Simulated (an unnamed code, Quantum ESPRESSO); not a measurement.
**LiCl (Fm-3m): what a setting does to the phonons**

Wanted: convergence of the phonon frequencies of LiCl (Fm-3m).

Program: Quantum ESPRESSO 7.5. Level of theory: DFT LDA, scalar-relativistic, plane waves, GBRV ultrasoft pseudopotentials. Results are calculated unless marked as measured.

The database entry behind the starting cell differs from later determinations by our own check (0.1 to 0.3 % short, probably kX units), so it need not match the best structure at ambient conditions.

### 1. The structure

The structure is cubic, space group Fm-3m (No. 225). The conventional cell has a = 5.130 Å, b = 5.130 Å, c = 5.130 Å, α = 90.00°, β = 90.00°, γ = 90.00°. Nearest to Li lie 6 Cl at 2.56 Å. Nearest to Cl lie 6 Li at 2.56 Å. Farther neighbours and most contacts between anions are not listed.

### 2. A first look

Before anything dear is run, a loose run with smearing shows whether this is a metal and how far the cell is from rest.

File probe.in:

```
 &control
    calculation='scf',
    prefix='x',
    outdir='./tmp',
    pseudo_dir='./pseudo',
    tprnfor=.true.,
    tstress=.true.,
    verbosity='high',
 /
 &system
    ibrav=2,
    celldm(1)=9.69342575,
    nat=2,
    ntyp=2,
    ecutwfc=45.0,
    ecutrho=270.0,
    occupations='smearing',
    smearing='gaussian',
    degauss=0.01,
 /
 &electrons
    conv_thr=1.0d-07,
    mixing_beta=0.7,
    electron_maxstep=100,
 /
ATOMIC_SPECIES
 Li      6.9400  Li.upf
 Cl     35.4500  Cl.upf
ATOMIC_POSITIONS crystal
 Li     0.000000000   0.000000000   0.000000000
 Cl     0.500000000   0.500000000   0.500000000
K_POINTS automatic
 6 6 6 0 0 0
```

Run with:

```
$ OMP_NUM_THREADS=1 mpirun -n 2 pw.x -nk 2 -in probe.in > probe.out
```

Output:

```text
[banners, grids, parts of the stress and lines that vanish by symmetry left out]
Program PWSCF v.7.5
     bravais-lattice index     =            2
     lattice parameter (alat)  =       9.6934  a.u.
[...]
kinetic-energy cutoff     =      45.0000  Ry
     charge density cutoff     =     270.0000  Ry
     scf convergence threshold =      1.0E-07
[...]
Exchange-correlation=  SLA  PZ   NOGX NOGC
                           (   1   1   0   0   0   0   0)
[...]
48 Sym. Ops., with inversion, found
[...]
(     0          1          0      )
                  (     0          0          1      )
[...]
(  0.0000000  1.0000000  0.0000000 )
                  (  0.0000000  0.0000000  1.0000000 )
[...]
(     1          0         -1      )
                  (     0          0         -1      )
[...]
(  0.0000000 -1.0000000  0.0000000 )
[...]
(     0          1         -1      )
                  (     0          1          0      )
[...]
( -1.0000000  0.0000000  0.0000000 )
                  (  0.0000000  1.0000000  0.0000000 )
[...]
number of k points=    16  Gaussian smearing, width (Ry)=  0.0100
[...]
End of self-consistent calculation
[...]
the Fermi energy is     2.1241 ev
!    total energy              =     -47.85747286 Ry
[...]
convergence has been achieved in   5 iterations
[...]
atom    1 type  1   force =    -0.00000000   -0.00000000    0.00000000
     atom    2 type  2   force =     0.00000000    0.00000000    0.00000000
[...]
Total force =     0.000000     Total SCF correction =     0.000000
[...]
total   stress  (Ry/bohr**3)                   (kbar)     P=      -32.64
[...]
XML data file, charge density, pseudopotentials, collected wavefunctions

   JOB DONE.
```

Run time: 2.2 s. Hardware: 2 MPI ranks of Intel Xeon 6975P-C (Granite Rapids), shared host; 4 s of CPU time.

Numbers from this step:

| Item | Value |
| --- | --- |
| volume per atom | 16.87 Å³ |
| pressure | -3.264 GPa |
| gap on the k-mesh | 5.985 eV |

A gap of 6.0 eV opens on this mesh, so the crystal is taken as an insulator; the start stands at -3.3 GPa.

### 3. Relaxation

The relaxation runs at a cutoff a fifth above that of the response, since stress converges more slowly with the basis than frequencies do. Forces and stress are brought to rest with tight thresholds.

File relax.in:

```
 &control
    calculation='vc-relax',
    prefix='x',
    outdir='./tmp',
    pseudo_dir='./pseudo',
    tprnfor=.true.,
    tstress=.true.,
    forc_conv_thr=2.0d-05,
    etot_conv_thr=1.0d-07,
    nstep=40,
 /
 &system
    ibrav=2,
    celldm(1)=9.69342575,
    nat=2,
    ntyp=2,
    ecutwfc=54,
    ecutrho=324.0,
    occupations='fixed',
    nbnd=7,
 /
 &electrons
    conv_thr=1.0d-11,
    mixing_beta=0.7,
    electron_maxstep=100,
 /
 &ions
 /
 &cell
    press_conv_thr=0.2,
 /
ATOMIC_SPECIES
 Li      6.9400  Li.upf
 Cl     35.4500  Cl.upf
ATOMIC_POSITIONS crystal
 Li     0.000000000   0.000000000   0.000000000
 Cl     0.500000000   0.500000000   0.500000000
K_POINTS automatic
 6 6 6 0 0 0
```

Run with:

```
$ OMP_NUM_THREADS=1 mpirun -n 2 pw.x -nk 2 -in relax.in > relax.out
```

Output:

```text
[banners, grids, parts of the stress and lines that vanish by symmetry left out]
[banner, memory and clock lines left out]
Program PWSCF v.7.5

[...]
kinetic-energy cutoff     =      54.0000  Ry
     charge density cutoff     =     324.0000  Ry
     scf convergence threshold =      1.0E-11
[...]
energy convergence thresh.=      1.0E-07
     force convergence thresh. =      2.0E-05
     press convergence thresh. =      2.0E-01
     Exchange-correlation=  SLA  PZ   NOGX NOGC
                           (   1   1   0   0   0   0   0)
[...]
48 Sym. Ops., with inversion, found
[...]
number of k points=    16
[...]
End of self-consistent calculation
[...]
highest occupied, lowest unoccupied level (ev):     1.4581    7.4421
!    total energy              =     -47.85754328 Ry
[...]
convergence has been achieved in  11 iterations
[...]
atom    1 type  1   force =     0.00000000    0.00000000    0.00000000
     atom    2 type  2   force =     0.00000000    0.00000000    0.00000000
     Total force =     0.000000     Total SCF correction =     0.000000
[...]
total   stress  (Ry/bohr**3)                   (kbar)     P=      -32.53
[...]
number of bfgs steps    =   0
[...]
CELL_PARAMETERS (alat=  9.69342575)
[...]
ATOMIC_POSITIONS (crystal)
Li               0.0000000000        0.0000000000        0.0000000000
Cl               0.5000000000        0.5000000000        0.5000000000
[...]
New effective cutoffs (rho, wfc):  327.55   54.57
[...]
End of self-consistent calculation
[...]
highest occupied, lowest unoccupied level (ev):     1.6029    7.6836
!    total energy              =     -47.85831311 Ry
[...]
convergence has been achieved in   7 iterations
[...]
atom    1 type  1   force =     0.00000000    0.00000000    0.00000000
     atom    2 type  2   force =     0.00000000    0.00000000    0.00000000
     Total force =     0.000000     Total SCF correction =     0.000000
[...]
total   stress  (Ry/bohr**3)                   (kbar)     P=      -28.01
[...]
number of bfgs steps    =   1
[...]
WARNING: bfgs curvature condition failed, Theta= 0.939
[...]
CELL_PARAMETERS (alat=  9.69342575)
[...]
ATOMIC_POSITIONS (crystal)
Li               0.0000000000        0.0000000000       -0.0000000000
Cl               0.5000000000        0.5000000000        0.5000000000
[...]
New effective cutoffs (rho, wfc):  333.08   55.49
[...]
End of self-consistent calculation
[...]
highest occupied, lowest unoccupied level (ev):     1.8274    8.0589
!    total energy              =     -47.85923089 Ry
[...]
convergence has been achieved in   9 iterations
[...]
atom    1 type  1   force =     0.00000000    0.00000000    0.00000000
     atom    2 type  2   force =     0.00000000    0.00000000    0.00000000
     Total force =     0.000000     Total SCF correction =     0.000000
[...]
total   stress  (Ry/bohr**3)                   (kbar)     P=      -20.48
[...]
number of bfgs steps    =   2
[...]
CELL_PARAMETERS (alat=  9.69342575)
[...]
ATOMIC_POSITIONS (crystal)
[...]
New effective cutoffs (rho, wfc):  341.64   56.92
[...]
End of self-consistent calculation
[...]
ATOMIC_POSITIONS (crystal)
[...]
New effective cutoffs (rho, wfc):  346.27   57.69
[...]
End of self-consistent calculation
[...]
highest occupied, lowest unoccupied level (ev):     2.3754    8.8644
!    total energy              =     -47.86009630 Ry
[...]
convergence has been achieved in   8 iterations
[...]
atom    1 type  1   force =    -0.00000000   -0.00000000   -0.00000000
     atom    2 type  2   force =     0.00000000   -0.00000000    0.00000000
     Total force =     0.000000     Total SCF correction =     0.000000
[...]
total   stress  (Ry/bohr**3)                   (kbar)     P=        0.76
[...]
number of bfgs steps    =   4
[...]
CELL_PARAMETERS (alat=  9.69342575)
[...]
ATOMIC_POSITIONS (crystal)
[...]
New effective cutoffs (rho, wfc):  345.83   57.61
[...]
End of self-consistent calculation
[...]
highest occupied, lowest unoccupied level (ev):     2.3567    8.8440
!    total energy              =     -47.86009730 Ry
[...]
convergence has been achieved in   6 iterations
[...]
atom    1 type  1   force =    -0.00000000   -0.00000000    0.00000000
     atom    2 type  2   force =     0.00000000   -0.00000000    0.00000000
     Total force =     0.000000     Total SCF correction =     0.000000
[...]
total   stress  (Ry/bohr**3)                   (kbar)     P=       -0.02
[...]
number of bfgs steps    =   5
[...]
small trust_radius: resetting bfgs history
[...]
CELL_PARAMETERS (alat=  9.69342575)
[...]
ATOMIC_POSITIONS (crystal)
[...]
New effective cutoffs (rho, wfc):  345.83   57.61
[...]
End of self-consistent calculation
[...]
highest occupied, lowest unoccupied level (ev):     2.3569    8.8442
!    total energy              =     -47.86009730 Ry
[...]
convergence has been achieved in   2 iterations
[...]
atom    1 type  1   force =     0.00000000   -0.00000000    0.00000000
     atom    2 type  2   force =    -0.00000000   -0.00000000    0.00000000
     Total force =     0.000000     Total SCF correction =     0.000000
[...]
total   stress  (Ry/bohr**3)                   (kbar)     P=       -0.02
[...]
bfgs converged in   7 scf cycles and   6 bfgs steps
[...]
End of BFGS Geometry Optimization
     Final enthalpy           =     -47.8600972968 Ry
     File ./tmp/x.bfgs deleted, as requested
[...]
CELL_PARAMETERS (alat=  9.69342575)
[...]
ATOMIC_POSITIONS (crystal)
Li              -0.0000000000        0.0000000000       -0.0000000000
Cl               0.5000000000        0.5000000000        0.5000000000
[...]
Final scf calculation at the relaxed structure.
[...]
kinetic-energy cutoff     =      54.0000  Ry
     charge density cutoff     =     324.0000  Ry
     scf convergence threshold =      1.0E-13
[...]
press convergence thresh. =      2.0E-01
     Exchange-correlation=  SLA  PZ   NOGX NOGC
                           (   1   1   0   0   0   0   0)
[...]
48 Sym. Ops., with inversion, found
[...]
number of k points=    16
[...]
c_bands:  1 eigenvalues not converged
     c_bands:  1 eigenvalues not converged
     c_bands:  1 eigenvalues not converged
     c_bands:  2 eigenvalues not converged
     c_bands:  1 eigenvalues not converged
[...]
c_bands:  1 eigenvalues not converged
[...]
End of self-consistent calculation
[...]
highest occupied, lowest unoccupied level (ev):     2.3569    8.8442
!    total energy              =     -47.86008094 Ry
[...]
convergence has been achieved in  10 iterations
[...]
atom    1 type  1   force =     0.00000000    0.00000000    0.00000000
     atom    2 type  2   force =    -0.00000000   -0.00000000    0.00000000
     Total force =     0.000000     Total SCF correction =     0.000000
[...]
total   stress  (Ry/bohr**3)                   (kbar)     P=       -0.08
[...]
XML data file, charge density, pseudopotentials, collected wavefunctions
```

It took 13 s on 2 MPI ranks.

Relaxation path:

```tsv
step	energy less that of the first step (eV)	largest force (eV/Å)	pressure (GPa)	volume (Å³)
1	0.0000	0.0000	-3.25	33.74
2	-0.0105	0.0000	-2.80	33.19
3	-0.0230	0.0000	-2.05	32.36
4	-0.0335	0.0000	-0.72	31.15
5	-0.0347	0.0000	0.08	30.53
6	-0.0348	0.0000	0.00	30.59
7	-0.0348	0.0000	0.00	30.59
8	-0.0345	0.0000	-0.01	30.59
```

```tsv
conventional cell, symmetrised	before	after	change
a (Å)	5.130	4.965	-3.2 %
b (Å)	5.130	4.965	-3.2 %
c (Å)	5.130	4.965	-3.2 %
volume (Å³/atom)	16.87	15.29	-9.3 %
```

Final coordinates:

```xyz
2
Lattice="-2.4823 0.0000 2.4823 0.0000 2.4823 2.4823 -2.4823 2.4823 0.0000" Properties=species:S:1:pos:R:3 pbc="T T T"
Li    0.0000    0.0000    0.0000
Cl   -2.4823    2.4823    2.4823
```

The last row of the table of steps is pw.x's closing run on a basis chosen anew for the final cell, so its energy can jump.

Numbers from this step:

| Property | Result |
| --- | --- |
| volume per atom | 15.29 Å³ |
| pressure | -0.008 GPa |
| gap on the k-mesh | 6.487 eV |

The volume changes by -9.3 % from the cell with which this run began.

### 4. Ground state

The response is built on this ground state, so it is converged far tighter than an energy would need. With a gap, occupations are fixed, which also allows the response to an electric field.

File scf.in:

```
 &control
    calculation='scf',
    prefix='x',
    outdir='./tmp',
    pseudo_dir='./pseudo',
    tprnfor=.true.,
    tstress=.true.,
 /
 &system
    ibrav=2,
    celldm(1)=9.38154827,
    nat=2,
    ntyp=2,
    ecutwfc=45.0,
    ecutrho=270.0,
    occupations='fixed',
    nbnd=7,
 /
 &electrons
    conv_thr=1.0d-12,
    mixing_beta=0.7,
    electron_maxstep=100,
 /
ATOMIC_SPECIES
 Li      6.9400  Li.upf
 Cl     35.4500  Cl.upf
ATOMIC_POSITIONS crystal
 Li     0.000000000   0.000000000   0.000000000
 Cl     0.500000000   0.500000000   0.500000000
K_POINTS automatic
 8 8 8 0 0 0
```

Run with:

```
$ OMP_NUM_THREADS=1 mpirun -n 2 pw.x -nk 2 -in scf.in > scf.out
```

Output:

```text
[banners, grids, parts of the stress and lines that vanish by symmetry left out]
[banner, memory and clock lines left out]
Program PWSCF v.7.5

[...]
kinetic-energy cutoff     =      45.0000  Ry
     charge density cutoff     =     270.0000  Ry
     scf convergence threshold =      1.0E-12
[...]
Exchange-correlation=  SLA  PZ   NOGX NOGC
                           (   1   1   0   0   0   0   0)
[...]
48 Sym. Ops., with inversion, found
[...]
number of k points=    29
[...]
c_bands:  1 eigenvalues not converged
     c_bands:  1 eigenvalues not converged
[...]
End of self-consistent calculation
[...]
highest occupied, lowest unoccupied level (ev):     2.3565    8.8443
!    total energy              =     -47.86002439 Ry
[...]
convergence has been achieved in   9 iterations
[...]
atom    1 type  1   force =     0.00000000    0.00000000    0.00000000
     atom    2 type  2   force =     0.00000000    0.00000000    0.00000000
     Total force =     0.000000     Total SCF correction =     0.000000
[...]
total   stress  (Ry/bohr**3)                   (kbar)     P=       -0.15
[...]
XML data file, charge density, pseudopotentials, collected wavefunctions
```

Elapsed: 3 s, on 2 MPI ranks; 5.6 s of CPU time.

This step gave:

```
pressure          : -0.015 GPa
gap on the k-mesh : 6.488 eV
```

The cell stands at -0.015 GPa, close enough for phonons.

(Part 1 of 5 ends here.)

[Host names and launcher messages were left out of these logs when they were recorded.]

[Logs are printed without paths, hosts, clocks, repeated set-up lines and the standing remarks that a program may print on its own settings, such as how far it seeks lower states.]

[Hosts, paths, dates, database ids (printed as entryN), source tags and the programs' standing remarks are cut or masked in the printed files.]
